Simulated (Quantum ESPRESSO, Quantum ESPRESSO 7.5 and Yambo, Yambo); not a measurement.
# WS2 (2H monolayer): a self-consistent loop beyond G0W0, cycle by cycle

Aim: iterate the self-energy on WS2 (2H monolayer) and follow the gap from cycle to cycle.

Calculated with Quantum ESPRESSO 7.5 and Yambo 5.3.0; PBE and many-body steps on it, plane waves.

**What was measured.**

- Gap 2.0569 eV: optical (excitonic) gap: neutral A exciton PL emission energy at K, not the quasiparticle gap; photoluminescence, Lorentzian fit; 5 K; monolayer (exfoliated monolayer encapsulated in hBN on Si) (“Raman scattering excitation in monolayers of semiconducting transition metal dichalcogenides”, 2023, arxiv:2308.08320).

- Gap 2.4 eV: quasiparticle direct gap at K, n=1 exciton energy plus estimated binding energy; reflectance contrast with empirical exciton scaling; 70 K; monolayer (exfoliated uncapped monolayer on fused silica) on fused silica (“Coulomb engineering of the bandgap in 2D semiconductors”, 2017, arxiv:1702.01204).

- Gap 2.27 eV: quasiparticle gap, capped by bilayer graphene, n=1 energy plus inferred exciton binding energy; reflectance contrast spectroscopy with empirical scaling; 70 K; monolayer (exfoliated monolayer covered with bilayer graphene) on fused silica (“Coulomb engineering of the bandgap and excitons in two-dimensional materials”, 2017, pmc:5418602).

- Gap 2.14 eV: transport (quasiparticle) gap of monolayer from electron and hole threshold voltage difference; ionic liquid gated FET transport; 240 K; monolayer (exfoliated monolayer on SiO2/Si covered by DEME-TFSI ionic liquid) (“Mono- and Bilayer WS2 Light-Emitting Transistors”, 2014, arxiv:1403.7551).

- Gap 2.01 eV: optical gap, exciton peak in electroluminescence; pulsed electroluminescence; 300 K; monolayer (exfoliated monolayer with hBN gate dielectric) (“Accurate Extraction of Schottky Barrier Height and Universality of Fermi Level De-pinning of van der Waals Contacts”, 2021, arxiv:2102.06370).

This is a selection; 30 further reports are not listed.

### Step 1. Starting point

The cell holds 3 atoms: 1 W and 2 S. Cell: a = 3.187 Å, b = 3.187 Å, c = 16.000 Å, α = 90.0°, β = 90.0°, γ = 120.0°. Vacuum lies along c.

The structure was relaxed with PBE. The runs that relaxed it are not among those shown. Spin-orbit coupling is left out unless a step names it.

### Step 2. Empty states on the mesh, 9×9×1 mesh, 79 bands

This step: Quantum ESPRESSO 7.5; DFT, PBE, plane waves, norm-conserving pseudopotentials.

The sums over transitions need many empty states on a uniform mesh; this step solves for them.

File pw.in:

```
&control
  calculation = 'nscf'
  prefix = 'x'
  outdir = 'o'
  pseudo_dir = 'pseudo'
/
&system
  ibrav = 0
  nat = 3
  ntyp = 2
  ecutwfc = 62.0
  nbnd = 79
  force_symmorphic = .true.
/
&electrons
  conv_thr = 1e-9
  electron_maxstep = 80
  diago_full_acc = .true.
  diago_thr_init = 5e-6
/
ATOMIC_SPECIES
  W 183.84 W.upf
  S 32.06 S.upf
CELL_PARAMETERS angstrom
  3.1869316789 -0.0000000002 0.0000000000
  -1.5934658393 2.7599637942 0.0000000000
  0.0000000000 0.0000000000 16.0000000000
ATOMIC_POSITIONS crystal
  W 0.3333333333 0.6666666667 0.5000000000
  S 0.6666666667 0.3333333333 0.5982131476
  S 0.6666666667 0.3333333333 0.4017868524
K_POINTS automatic
  9 9 1 0 0 0
```

Launch:

```sh
> OMP_NUM_THREADS=1 mpirun -n 8 pw.x -nk 4 -in pw.in > pw.out
```

The program printed:

```text
Program PWSCF v.7.5 starts

     This program is part of the open-source Quantum ESPRESSO suite
     for quantum simulation of materials; please cite
         "P. Giannozzi et al., J. Phys.:Condens. Matter 21 395502 (2009);
         "P. Giannozzi et al., J. Phys.:Condens. Matter 29 465901 (2017);
         "P. Giannozzi et al., J. Chem. Phys. 152 154105 (2020);
     in publications or presentations arising from this work. More details at

     Atomic positions and unit cell read from directory:
     o/x.save/

     Message from routine setup:
[...]
26.8647  26.9672  27.7385  28.1200  28.5786  28.6998  28.7312  29.5939
    30.1919  30.3909  30.4973  30.7995  31.0674  31.5674  31.6208  31.9397
    31.9889  32.2086  32.5204  32.8810  32.9544  33.1050  33.5840

          k = 0.0000 0.3849 0.0000 (  7849 PWs)   bands (ev):

     [... further k-points ...]

     highest occupied, lowest unoccupied level (ev):     0.6479    2.4592

     XML data file, pseudopotentials, collected wavefunctions

=------------------------------------------------------------------------------=
   JOB DONE.
=------------------------------------------------------------------------------=
```

It took 6.5 s on 8 MPI ranks of AMD EPYC 7B13 (Zen 3), shared host; peak memory 0.68 GiB.

This step gave:

```yaml
gap: 1.811 eV
k_of_the_valence_top: 0.3333, 0.3333, 0
k_of_the_conduction_bottom: 0.3333, 0.3333, 0
least_direct_gap: 1.811 eV
k_points_computed: 12
lowest_point_of_the_top_converged_band_above_the_valence_top: 32.10 eV
```

On this mesh the gap is 1.811 eV.

The density comes from a self-consistent run that is not shown.

### Step 3. Conversion and set-up

This step: Yambo 5.3.0; conversion and set-up on PBE, plane waves, norm-conserving pseudopotentials.

The states are converted to the many-body program's format and the q mesh is built.

Launch:

```sh
> (cd o/x.save; p2y > p2y.log; mv SAVE ../..); yambo > setup.log
```

The program printed:

```text
 Yambo, version 5.3.0

 [02] CORE Variables Setup
 =========================

  [02.01] Unit cells
  ==================

  Cell kind             :  HCP
  Atoms in the cell     :  W  S
  number of W  atoms    :  1
  number of S  atoms    :  2

  List of atomic masses
  Mass of W     :  183.8400
  Mass of S     :  32.06000

  List of atomic coordinates    : [cc]
  W1       : -0.11215E-09   3.4771       15.118      order 1
  S1       :   3.01121   1.73853  18.08734  order 2
  S2       :   3.01121   1.73853  12.14827  order 3

[...]
K/Q-points units:
 rlu = crystal or reduced units; cc = cartesian coordinates; iku = interal k-units

 Q [ 1]         [rlu]:  0.000000  0.000000  0.000000
 Q [ 2]         [rlu]:  0.85583E-17  0.11111       0.0000
 Q [ 3]         [rlu]:  0.17117E-16  0.22222       0.0000
[...]
Q [ 8]         [rlu]:  0.111111  0.333333  0.000000
 Q [ 9]         [rlu]:  0.111111  0.444444  0.000000
 Q [10]         [rlu]:  0.222222  0.222222  0.000000
 Q [11]         [rlu]:  0.222222  0.333333  0.000000
 Q [12]         [rlu]:  0.333333  0.333333  0.000000

  [03.01] X indexes
  =================

   [03.01.01] Sigma indexes
   ========================

 [06] Game Over & Game summary
```

### Step 4. G0W0

Now the one-shot GW correction: screening in the RPA, then the self-energy of the levels asked for.

This step: G0W0 on PBE, plane waves, norm-conserving pseudopotentials.

File gw1.in:

```
HF_and_locXC
gw0
dyson
ppa
em1d
rim_cut
rim_w
RandQpts= 3000000
RandGvec= 100 RL
CUTGeo= "slab z"
RandGvecW= 9 RL
EXXRLvcs= 62 Ry
VXCRLvcs= 248 Ry
Chimod= "HARTREE"
% BndsRnXp
 1 | 79 |
%
NGsBlkXp= 8 Ry
% LongDrXp
 1 | 1 | 0 |
%
% GbndRnge
 1 | 79 |
%
DysSolver= "n"
ExtendOut
PPAPntXp= 27.21138 eV
% QPkrange
 1 | 12 | 7 | 18 |
%
```

Launch:

```sh
> OMP_NUM_THREADS=1 mpirun -n 8 yambo -F gw1.in -J gw1 -C gw1 > gw1.log
```

The program printed:

```text
 Yambo, version 5.3.0

 [02] CORE Variables Setup
 =========================

  [... cell, symmetries and grids as in the set-up ...]

  [02.05] Energies & Occupations
  ==============================

  [X] === General ===
  [X] Electronic Temperature                        :  0.000000  0.000000 [eV K]
  [X] Bosonic    Temperature                        :  0.000000  0.000000 [eV K]
  [X] Finite Temperature mode                       : no
  [X] El. density                                   :  0.18475E+24 [cm-3]
  [X] Fermi Level                                   :  0.647894 [eV]

  [X] === Gaps and Widths ===
  [X] Conduction Band Min                           :  1.811259 [eV]
  [X] Valence Band Max                              :  0.000000 [eV]
  [X] Filled Bands                                  :  13
  [X] Empty Bands                                   :   14   79
  [X] Direct Gap                                    :  1.811259 [eV]
  [X] Direct Gap localized at k                     :  12
  [X] Indirect Gap                                  :  1.811259 [eV]
  [X] Indirect Gap between kpts                     :  12  12
  [X] Last valence band width                       :  1.187907 [eV]
  [X] 1st conduction band width                     :  1.058884 [eV]

 [03] Transferred momenta grid and indexing
 ==========================================

 IBZ Q-points                                      :  12
 BZ  Q-points                                      :   81

 K/Q-points units:
 rlu = crystal or reduced units; cc = cartesian coordinates; iku = interal k-units

 Q [ 1]         [rlu]:  0.000000  0.000000  0.000000
 Q [ 2]         [rlu]:  0.85583E-17  0.11111       0.0000
 Q [ 3]         [rlu]:  0.17117E-16  0.22222       0.0000
 Q [ 4]         [rlu]:  0.25675E-16  0.33333       0.0000
 Q [ 5]         [rlu]:  0.34233E-16  0.44444       0.0000
 Q [ 6]         [rlu]:  0.111111  0.111111  0.000000
 Q [ 7]         [rlu]:  0.111111  0.222222  0.000000
 Q [ 8]         [rlu]:  0.111111  0.333333  0.000000
 Q [ 9]         [rlu]:  0.111111  0.444444  0.000000
 Q [10]         [rlu]:  0.222222  0.222222  0.000000
 Q [11]         [rlu]:  0.222222  0.333333  0.000000
 Q [12]         [rlu]:  0.333333  0.333333  0.000000

 [04] Coloumb potential Random Integration (RIM)
 ===============================================

 Performing RIM of v_slab

  [04.01] RIM initialization
  ==========================

  * Diagonal components only detected *

  8 x (sBL volume)        :  0.025796 [a.u.]
  sBZ random points       :  3000000
  Points outside the sBZ  :  24001124
  RL volume               :  0.261184 [a.u.]
  Integrated volume       :  0.261172 [a.u.]

  [04.02] RIM integrals
  =====================

  Gamma point sphere radius             :  0.031430 [a.u.]
  Points outside the sphere             :  2398760
  [Int_sBZ(q=0) 1/q^2]*(Vol_sBZ)^(-1/3) =:  7.374957
                                 should be <:  7.795600

  Summary of Coulomb integrals for non-metallic bands |Q|[au] RIM/Bare

  Q [1] 0.100000E-4 0.946041 * Q [2] 0.133855 0.949343
  Q [6] 0.231844 1.008292 * Q [3] 0.267710 1.013164
  Q [7] 0.354147 1.014172 * Q [4] 0.401565 1.012730
  Q [10] 0.463688 1.010442 * Q [8] 0.482622 1.009843
  Q [5] 0.535421 1.008294 * Q [11] 0.583461 1.007045
  Q [9] 0.613401 1.006430 * Q [12] 0.695532 1.005001
  Non-periodic chartesian directions : none
  Optical renormalization            :  30.23562 [au]
  Polarizability dimension           : length

 [05] Coloumb potential CutOffslab
 =================================

 Cut directionsZ
 Slab Cutoff:Z
 Symmetry test passed : yes

 [06] Dipoles
 ============

  [06.01] Setup: observables and procedures
  =========================================

  [WARNING] [x,Vnl] slows the Dipoles computation. To neglect it rename the ns.kb_pp file

 [07] Dynamic Dielectric Matrix (PPA)
 ====================================

 [SLK-Inversion]  Pools        :  2
 [SLK-Inversion]  BLACS grid   :  2  2

[...]
<10|nlXC|10> = -15.66150 -0.33228E-19 <10|lXC|10> = -12.34053  0.75527E-15
 <11|nlXC|11> = -17.25677  0.24235E-17 <11|lXC|11> = -15.38879  0.000000
 <12|nlXC|12> = -17.25677  0.54372E-17 <12|lXC|12> = -15.38879  0.75527E-15
[...]
Corrections @ K [2] :  [eV]
[...]
Corrections @ K [3] :  [eV]
[...]
Corrections @ K [4] :  [eV]
[...]
Corrections @ K [5] :  [eV]
[...]
[... 6 further k-points ...]
  Corrections @ K [12] :  [eV]
[...]
<16|nlXC|16> = -10.80173 -0.34813E-18 <16|lXC|16> = -16.31412  0.000000
 <17|nlXC|17> = -10.51256  0.98260E-18 <17|lXC|17> = -16.84879  0.000000
 <18|nlXC|18> = -5.950961  0.87871E-18 <18|lXC|18> = -11.31187  0.000000

  [08.01] Hartree-Fock occupations report
  =======================================

  [Hartree-Fock] === General ===
  [Hartree-Fock] Electronic Temperature             :  0.000000  0.000000 [eV K]
  [Hartree-Fock] Bosonic    Temperature             :  0.000000  0.000000 [eV K]
  [Hartree-Fock] Finite Temperature mode            : no
  [Hartree-Fock] El. density                        :  0.18475E+24 [cm-3]
  [Hartree-Fock] Fermi Level                        :  0.647894 [eV]

  [Hartree-Fock] === Gaps and Widths ===
  [Hartree-Fock] Conduction Band Min                :  6.026487 [eV]
  [Hartree-Fock] Valence Band Max                   : -0.392712 [eV]
  [Hartree-Fock] Filled Bands                       :  13
  [Hartree-Fock] Empty Bands                        :   14   79
  [Hartree-Fock] Direct Gap                         :  6.419199 [eV]
  [Hartree-Fock] Direct Gap localized at k          :  12
  [Hartree-Fock] Indirect Gap                       :  6.419199 [eV]
  [Hartree-Fock] Indirect Gap between kpts          :  12  12
  [Hartree-Fock] Last valence band width            :  2.270573 [eV]
  [Hartree-Fock] 1st conduction band width          :  2.095704 [eV]

 [09] Dyson equation: Newton solver
 ==================================

  [09.01] RIM-W interpolation
  ===========================

  [WARNING] RIM-W works only for 2D semiconductors with slab cutoff
  Found compatible q grid: 2D
  q_min[ 1 ]:  0.11111      0.28247E-12   0.0000     [rlu]
   0.111111  0.055556  0.000000 [iku]
  q_min[ 2 ]:  0.85583E-17  0.11111       0.0000     [rlu]
   0.80516E-11  0.11111       0.0000     [iku]
  G-vectors :   9
  G-vectors loaded:   63
  Number of interpolated frequencies:  2

  Evaluating coefficients q = 0
  Evaluating coefficients q = 0

  [09.02] RIM-W integrals
  =======================

  8 x (sBL volume)        :  0.025796 [a.u.]
  sBZ random points       :  3000000
  Points outside the sBZ  :  24001124
  RL volume               :  0.261184 [a.u.]
  Integrated volume       :  0.261172 [a.u.]

  [09.03] RIM integrals
  =====================

  Comparison between head Wc = W - v averages: < Wc > [au] RIM-W/RIM

   < -Wc [Q = 1] > 0.278661E-1 0.394505E-4 * < -Wc [Q = 2] > 0.005191 0.005073
   < -Wc [Q = 3] > 0.001077 0.001061 * < -Wc [Q = 4] > 0.389733E-3 0.386343E-3
   < -Wc [Q = 5] > 0.183387E-3 0.182366E-3 * < -Wc [Q = 6] > 0.001525 0.001497
   < -Wc [Q = 7] > 0.537410E-3 0.532059E-3 * < -Wc [Q = 8] > 0.241930E-3 0.240490E-3
   < -Wc [Q = 9] > 0.127216E-3 0.126698E-3 * < -Wc [Q = 10] > 0.269169E-3 0.267549E-3
   < -Wc [Q = 11] > 0.146327E-3 0.145753E-3 * < -Wc [Q = 12] > 0.902877E-4 0.900401E-4

  Comparison between head Wc = W - v averages: < Wc > [au] RIM-W/RIM

   < -Wc [G = 1,G`=0] > 0.278661E-1 0.394505E-4 * < -Wc [G = 2,G`=0] >-0.001384 0.000000
   < -Wc [G = 3,G`=0] >-0.001384 0.000000 * < -Wc [G = 4,G`=0] >-0.526821E-6  0.00000
   < -Wc [G = 5,G`=0] >-0.526821E-6  0.00000 * < -Wc [G = 6,G`=0] > 0.100059E-3  0.00000
   < -Wc [G = 7,G`=0] > 0.100059E-3  0.00000 * < -Wc [G = 8,G`=0] >-0.143671E-4  0.00000
   < -Wc [G = 9,G`=0] >-0.143671E-4  0.00000

 [10] G0W0 (W PPA)
 =================

 [  GW  ] Bands range     :    1   79
 [GW/PPA] G damping       :  0.100000 [eV]

 QP @ state[ 1 ] K range:   1  12
 QP @ state[ 1 ] b range:   7  18

  Sc/G bands                                       :    1   79
  Sc/G damping                                     :  0.100000 ev
  Sc bands terminator                              : no
  Sx RL components                                 :   7845

  QP @ state[ 1 ] K range                          :   1  12
  QP @ state[ 1 ] b range                          :   7  18
  GF energies kind                                 : Perdew, Burke & Ernzerhof(X)+Perdew, Burke & Ernzerhof(C)
  GF WF`s kind                                     : Perdew, Burke & Ernzerhof(X)+Perdew, Burke & Ernzerhof(C)
  Xs energies kind                                 : Perdew, Burke & Ernzerhof(X)+Perdew, Burke & Ernzerhof(C)
  Xs WF`s kind                                     : Perdew, Burke & Ernzerhof(X)+Perdew, Burke & Ernzerhof(C)

 [14] Game Over & Game summary
```

Numbers from this step:

```yaml
g0w0_gap_on_the_mesh: 2.878 eV
starting_gap_on_the_mesh: 1.811 eV
k_of_the_valence_top: 0.3333, 0.3333, 0
k_of_the_conduction_bottom: 0.3333, 0.3333, 0
least_direct_g0w0_gap_on_the_computed_points: 2.878 eV
z_at_the_valence_top: 0.7683
z_at_the_conduction_bottom: 0.7688
```

The gap on the mesh goes from 1.81 eV to 2.88 eV, a correction of +1.07 eV.

(Continued in part 2 of 2.)

[Paths, hosts, dates, memory and timing lines, banners, echoed tables and standing remarks are left out of the program output.]

[Logs are printed without paths, hosts, clocks, repeated set-up lines and the standing remarks that a program may print on its own settings, such as how far it seeks lower states.]

[Runs of the session that timed out or met a known fault of the program may be left out.]

[Hosts, paths, dates, database ids (printed as entryN), source tags and the programs' standing remarks are cut or masked in the printed files.]
